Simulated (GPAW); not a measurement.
**Collinear magnetic orders of CrPdO2 with GPAW**

Aim: find out whether CrPdO2 carries moments, and which collinear order costs least.

Main program and level: GPAW 26.7.0; LDA; plane waves with GPAW's PAW setups, scalar-relativistic.

Report form: the programs' logs are mostly left out.

**1. The starting structure**

Symmetry: R-3m, No. 166, trigonal system. The conventional cell has a = 2.944 Å, b = 2.944 Å, c = 18.058 Å, α = 90.00°, β = 90.00°, γ = 120.00°. Nearest to Cr lie 6 O at 1.97 Å. Nearest to Pd lie 2 O at 2.01 Å. Nearest to O lie 3 Cr at 1.97 Å and 1 Pd at 2.01 Å. Farther neighbours and most contacts between anions are not listed.

As a file:

```cif
data_structure
_symmetry_space_group_name_H-M 'R-3m:H'
_symmetry_Int_Tables_number 166
_cell_length_a 2.9441
_cell_length_b 2.9441
_cell_length_c 18.0582
_cell_angle_alpha 90.000
_cell_angle_beta 90.000
_cell_angle_gamma 120.000
_cell_volume 135.55
loop_
_atom_site_label
_atom_site_type_symbol
_atom_site_symmetry_multiplicity
_atom_site_Wyckoff_symbol
_atom_site_fract_x
_atom_site_fract_y
_atom_site_fract_z
_atom_site_occupancy
Cr1 Cr 3 b 0.33333 0.66667 0.16667 1
Pd1 Pd 3 a 0.00000 0.00000 0.00000 1
O1 O 6 c 0.66667 0.33333 0.22201 1
```

The cell comes from a database of computed structures and need not be the stable phase.

The settings of this session are not all sound (see the inputs), so it shows what such settings give, not the properties of the crystal.

**2. Start 1: ferro +**

Parallel moments need no larger cell; this start tests for a ferromagnetic state only.

order1.py

```python
import json
import numpy as np
from ase import Atoms
from ase.parallel import paropen, parprint
from gpaw import GPAW

atoms = Atoms(['Cr', 'Pd', 'O', 'O'],
    cell=[[1.47205629, 0.8498921, 6.01939764],
         [-1.47205629, 0.8498921, 6.01939764],
         [0.0, -1.69978419, 6.01939764]],
    scaled_positions=[[0.5, 0.5, 0.5],
         [0.0, 0.0, 0.0],
         [0.88867409, 0.88867409, 0.88867409],
         [0.11132591, 0.11132591, 0.11132591]],
    pbc=True,
    magmoms=[3.0, 0.0, 0.0, 0.0])
atoms.calc = GPAW(mode={'name': 'pw', 'ecut': 460.0},
    xc='LDA',
    kpts={'size': (8, 8, 8), 'gamma': True},
    occupations={'name': 'fermi-dirac', 'width': 0.05},
    convergence={'density': 0.0001, 'energy': 1e-05},
    maxiter=200,
    symmetry={'tolerance': 1e-4},
    txt='order1.txt')
e = atoms.get_potential_energy(force_consistent=True)
res = {'free_energy': e, 'energy_sigma0': atoms.get_potential_energy(), 'fermi_energy': atoms.calc.get_fermi_level()}
res['moments'] = atoms.get_magnetic_moments().tolist()
res['total'] = atoms.get_magnetic_moment()
parprint('site moments (muB):', np.round(res['moments'], 3))
parprint(f"total moment: {res['total']:.3f} muB")
parprint(f'free energy: {e:.6f} eV')
atoms.calc.write('order1.gpw')
with paropen('results.json', 'w') as f:
    json.dump(res, f)
```

On the command line:

```sh
OMP_NUM_THREADS=1 mpirun -n 2 gpaw python order1.py > order1.log
```

Elapsed: 97 s, on 2 MPI ranks of Arm Neoverse V2, shared host; peak memory 0.57 GiB; 3.2 min of CPU time.

The program warns that the cell vectors are strongly skewed. A reduced cell would be the safer input.

Spin moment in the augmentation sphere by atom:

```csv
atom,spin moment in the augmentation sphere (μB)
Cr1,2.58
Pd2,0.04
O3,0.00
O4,0.00
```

This step gave:

| Quantity | Value |
| --- | --- |
| magnetization | 2.837 μB |
| final state | ferromagnetic |

After 17 cycles the largest moment stands at 2.58 μB.

**3. Order 2, typed as antiferro q=(0,1/2,1/2) +-**

Another pattern of signs weighs the neighbour shells otherwise.

This order needs a doubled cell of 8 atoms. Its mesh is chosen so that both cells sample the same points.

order2.py

```python
import json
import numpy as np
from ase import Atoms
from ase.parallel import paropen, parprint
from gpaw import GPAW

atoms = Atoms(['Cr', 'Cr', 'Pd', 'Pd', 'O', 'O', 'O', 'O'],
    cell=[[1.47205629, 0.8498921, 6.01939764],
         [-2.94411258, 1.69978419, 12.03879528],
         [-1.47205629, -0.8498921, 12.03879528]],
    scaled_positions=[[0.5, 0.0, 0.5],
         [0.5, 0.5, 0.5],
         [0.0, 0.0, 0.0],
         [0.0, 0.5, 0.0],
         [0.88867409, 0.0, 0.88867409],
         [0.88867409, 0.5, 0.88867409],
         [0.11132591, 0.0, 0.11132591],
         [0.11132591, 0.5, 0.11132591]],
    pbc=True,
    magmoms=[3.0, -3.0, 0.0, 0.0, 0.0, 0.0, 0.0, 0.0])
atoms.calc = GPAW(mode={'name': 'pw', 'ecut': 460.0},
    xc='LDA',
    kpts={'size': (8, 4, 8), 'gamma': True},
    occupations={'name': 'fermi-dirac', 'width': 0.05},
    convergence={'density': 0.0001, 'energy': 1e-05},
    maxiter=200,
    symmetry={'tolerance': 1e-4},
    txt='order2.txt')
e = atoms.get_potential_energy(force_consistent=True)
res = {'free_energy': e, 'energy_sigma0': atoms.get_potential_energy(), 'fermi_energy': atoms.calc.get_fermi_level()}
res['moments'] = atoms.get_magnetic_moments().tolist()
res['total'] = atoms.get_magnetic_moment()
parprint('site moments (muB):', np.round(res['moments'], 3))
parprint(f"total moment: {res['total']:.3f} muB")
parprint(f'free energy: {e:.6f} eV')
atoms.calc.write('order2.gpw')
with paropen('results.json', 'w') as f:
    json.dump(res, f)
```

On the command line:

```sh
OMP_NUM_THREADS=1 mpirun -n 2 gpaw python order2.py > order2.log
```

Elapsed: 6.3 min, on 2 MPI ranks; peak memory 1.6 GiB.

The run was cut off at its time limit.

The skewed cell forces a large grid; a reduced cell would run far faster.

**4. Start 3: antiferro q=(0,0,1/2) +-**

Reversing part of the moments tests the sign of the couplings between them.

The cell is doubled to 8 atoms to hold this order. Its mesh is chosen so that both cells sample the same points.

order3.py

```python
import json
import numpy as np
from ase import Atoms
from ase.parallel import paropen, parprint
from gpaw import GPAW

atoms = Atoms(['Cr', 'Cr', 'Pd', 'Pd', 'O', 'O', 'O', 'O'],
    cell=[[1.47205629, 0.8498921, 6.01939764],
         [-1.47205629, 0.8498921, 6.01939764],
         [0.0, -3.39956838, 12.03879528]],
    scaled_positions=[[0.5, 0.5, 0.25],
         [0.5, 0.5, 0.75],
         [0.0, 0.0, 0.0],
         [0.0, 0.0, 0.5],
         [0.88867409, 0.88867409, 0.44433704],
         [0.88867409, 0.88867409, 0.94433704],
         [0.11132591, 0.11132591, 0.05566296],
         [0.11132591, 0.11132591, 0.55566295]],
    pbc=True,
    magmoms=[3.0, -3.0, 0.0, 0.0, 0.0, 0.0, 0.0, 0.0])
atoms.calc = GPAW(mode={'name': 'pw', 'ecut': 460.0},
    xc='LDA',
    kpts={'size': (8, 8, 4), 'gamma': True},
    occupations={'name': 'fermi-dirac', 'width': 0.05},
    convergence={'density': 0.0001, 'energy': 1e-05},
    maxiter=200,
    symmetry={'tolerance': 1e-4},
    txt='order3.txt')
e = atoms.get_potential_energy(force_consistent=True)
res = {'free_energy': e, 'energy_sigma0': atoms.get_potential_energy(), 'fermi_energy': atoms.calc.get_fermi_level()}
res['moments'] = atoms.get_magnetic_moments().tolist()
res['total'] = atoms.get_magnetic_moment()
parprint('site moments (muB):', np.round(res['moments'], 3))
parprint(f"total moment: {res['total']:.3f} muB")
parprint(f'free energy: {e:.6f} eV')
atoms.calc.write('order3.gpw')
with paropen('results.json', 'w') as f:
    json.dump(res, f)
```

On the command line:

```sh
OMP_NUM_THREADS=1 mpirun -n 2 gpaw python order3.py > order3.log
```

It took 7.5 min on 2 MPI ranks; peak memory 1 GiB.

The run was cut off at its time limit.

The skewed cell forces a large grid; a reduced cell would run far faster.

**5. Order 4, typed as antiferro q=(1/2,1/2,1/2) +-**

The cell is doubled to 8 atoms to hold this order. Its mesh is chosen so that both cells sample the same points.

order4.py

```python
import json
import numpy as np
from ase import Atoms
from ase.parallel import paropen, parprint
from gpaw import GPAW

atoms = Atoms(['Cr', 'Cr', 'Pd', 'Pd', 'O', 'O', 'O', 'O'],
    cell=[[2.94411258, 1.69978419, 12.03879528],
         [0.0, 1.69978419, 12.03879528],
         [1.47205629, -0.8498921, 12.03879528]],
    scaled_positions=[[0.75, 0.5, 0.5],
         [0.25, 0.5, 0.5],
         [0.0, 0.0, 0.0],
         [0.5, 0.0, 0.0],
         [0.55566295, 0.88867409, 0.88867409],
         [0.05566296, 0.88867409, 0.88867409],
         [0.94433704, 0.11132591, 0.11132591],
         [0.44433704, 0.11132591, 0.11132591]],
    pbc=True,
    magmoms=[3.0, -3.0, 0.0, 0.0, 0.0, 0.0, 0.0, 0.0])
atoms.calc = GPAW(mode={'name': 'pw', 'ecut': 460.0},
    xc='LDA',
    kpts={'size': (4, 8, 8), 'gamma': True},
    occupations={'name': 'fermi-dirac', 'width': 0.05},
    convergence={'density': 0.0001, 'energy': 1e-05},
    maxiter=200,
    symmetry={'tolerance': 1e-4},
    txt='order4.txt')
e = atoms.get_potential_energy(force_consistent=True)
res = {'free_energy': e, 'energy_sigma0': atoms.get_potential_energy(), 'fermi_energy': atoms.calc.get_fermi_level()}
res['moments'] = atoms.get_magnetic_moments().tolist()
res['total'] = atoms.get_magnetic_moment()
parprint('site moments (muB):', np.round(res['moments'], 3))
parprint(f"total moment: {res['total']:.3f} muB")
parprint(f'free energy: {e:.6f} eV')
atoms.calc.write('order4.gpw')
with paropen('results.json', 'w') as f:
    json.dump(res, f)
```

On the command line:

```sh
OMP_NUM_THREADS=1 mpirun -n 2 gpaw python order4.py > order4.log
```

Run time: 9.6 min. Hardware: 2 MPI ranks; peak memory 2.2 GiB.

The run was cut off at its time limit.

The skewed cell forces a large grid; a reduced cell would run far faster.

**6. Order 5, typed as no spin polarisation**

A run without seeds gives the energy of the state without moments.

nospin.py

```python
import json
import numpy as np
from ase import Atoms
from ase.parallel import paropen, parprint
from gpaw import GPAW

atoms = Atoms(['Cr', 'Pd', 'O', 'O'],
    cell=[[1.47205629, 0.8498921, 6.01939764],
         [-1.47205629, 0.8498921, 6.01939764],
         [0.0, -1.69978419, 6.01939764]],
    scaled_positions=[[0.5, 0.5, 0.5],
         [0.0, 0.0, 0.0],
         [0.88867409, 0.88867409, 0.88867409],
         [0.11132591, 0.11132591, 0.11132591]],
    pbc=True)
atoms.calc = GPAW(mode={'name': 'pw', 'ecut': 460.0},
    xc='LDA',
    kpts={'size': (8, 8, 8), 'gamma': True},
    occupations={'name': 'fermi-dirac', 'width': 0.05},
    convergence={'density': 0.0001, 'energy': 1e-05},
    maxiter=200,
    symmetry={'tolerance': 1e-4},
    txt='nospin.txt')
e = atoms.get_potential_energy(force_consistent=True)
res = {'free_energy': e, 'energy_sigma0': atoms.get_potential_energy(), 'fermi_energy': atoms.calc.get_fermi_level()}
parprint(f'free energy: {e:.6f} eV')
atoms.calc.write('nospin.gpw')
with paropen('results.json', 'w') as f:
    json.dump(res, f)
```

On the command line:

```sh
OMP_NUM_THREADS=1 mpirun -n 2 gpaw python nospin.py > nospin.log
```

It took 42 s on 2 MPI ranks; peak memory 0.52 GiB; 83 s of CPU time.

This step gave:

```
final state : non-magnetic (no spin polarisation)
```

It lies 728 meV a seeded atom over the first start.

**7. Another try**

An input with a fault is tried, to see how the program answers.

run.py

```python
import json
import numpy as np
from ase import Atoms
from ase.parallel import paropen, parprint
from gpaw import GPAW

atoms = Atoms(['Cr', 'Pd', 'O', 'O'],
    cell=[[1.47205629, 0.8498921, 6.01939764],
         [-1.47205629, 0.8498921, 6.01939764],
         [0.0, -1.69978419, 6.01939764]],
    scaled_positions=[[0.5, 0.5, 0.5],
         [0.0, 0.0, 0.0],
         [0.88867409, 0.88867409, 0.88867409],
         [0.11132591, 0.11132591, 0.11132591]],
    pbc=True,
    magmoms=[3.0, 0.0, 0.0, 0.0])
atoms.calc = GPAW(mode={'name': 'pw', 'ecut': 460.0},
    xc='LDA',
    kpts={'size': (8, 8, 8), 'gamma': True},
    occupations={'name': 'fermi-dirac', 'width': 2.0},
    convergence={'density': 0.0001, 'energy': 1e-05},
    maxiter=60,
    symmetry={'tolerance': 1e-4},
    txt='run.txt')
e = atoms.get_potential_energy(force_consistent=True)
res = {'free_energy': e, 'energy_sigma0': atoms.get_potential_energy(), 'fermi_energy': atoms.calc.get_fermi_level()}
res['moments'] = atoms.get_magnetic_moments().tolist()
res['total'] = atoms.get_magnetic_moment()
parprint('site moments (muB):', np.round(res['moments'], 3))
parprint(f"total moment: {res['total']:.3f} muB")
parprint(f'free energy: {e:.6f} eV')
atoms.calc.write('run.gpw')
with paropen('results.json', 'w') as f:
    json.dump(res, f)
```

On the command line:

```sh
OMP_NUM_THREADS=1 mpirun -n 2 gpaw python run.py > run.log
```

The job ended after 3.1 min (2 MPI ranks; peak memory 0.58 GiB).

Convergence was reached, yet the input spoils the result.

The fault in the input: a smearing of electronvolts.

The largest moment is 0 μB against 2.58 μB in the first run, and the free energy lies -130 eV from it.

So wide a smearing fills both spins alike, as a very high temperature would; a tenth of an eV or less is usual.

**8. Ranking**

These are free energies at a smearing of 0.05 eV, so its entropy term is in the differences. They are divided by the number of seeded atoms, so that cells of unlike size compare. Wavevectors q in the names are fractions of the reciprocal vectors of the first run's cell.

Orders:

```csv
start,final state,typed order kept,energy over the lowest (meV a seeded atom),largest site moment (μB),net moment (μB a primitive cell),mesh matched,CPU time (s)
ferro +,ferromagnetic,yes,0,2.582,2.837,yes,194.4
no spin polarisation,non-magnetic,-,727.7,0,0,yes,83.35
```

**9. Results**

| Property | Result |
| --- | --- |
| lower run | with moments |
| largest site moment | 2.58 μB |
| next state | non-magnetic, 728 meV a seeded atom higher |
| energy gained by spin polarisation | 728 meV a seeded atom |

No opposed order could be compared. The parallel start holds moments up to 2.58 μB. 3 starts gave no converged result and are missing from the ranking; a lower order may hide there. No antiferromagnetic order was obtained, so the session says nothing on how the moments order.

[Logs and program files are shortened in this print: banners, set-up blocks, solver, clock and traceback lines can be left out without a mark of their own.]

[Logs are printed without paths, hosts, clocks, repeated set-up lines and the standing remarks that a program may print on its own settings, such as how far it seeks lower states.]

[Hosts, paths, dates, database ids (printed as entryN), source tags and the programs' standing remarks are cut or masked in the printed files.]

[Where a cell is said to come from a database of computed structures, the database is the Materials Project.]
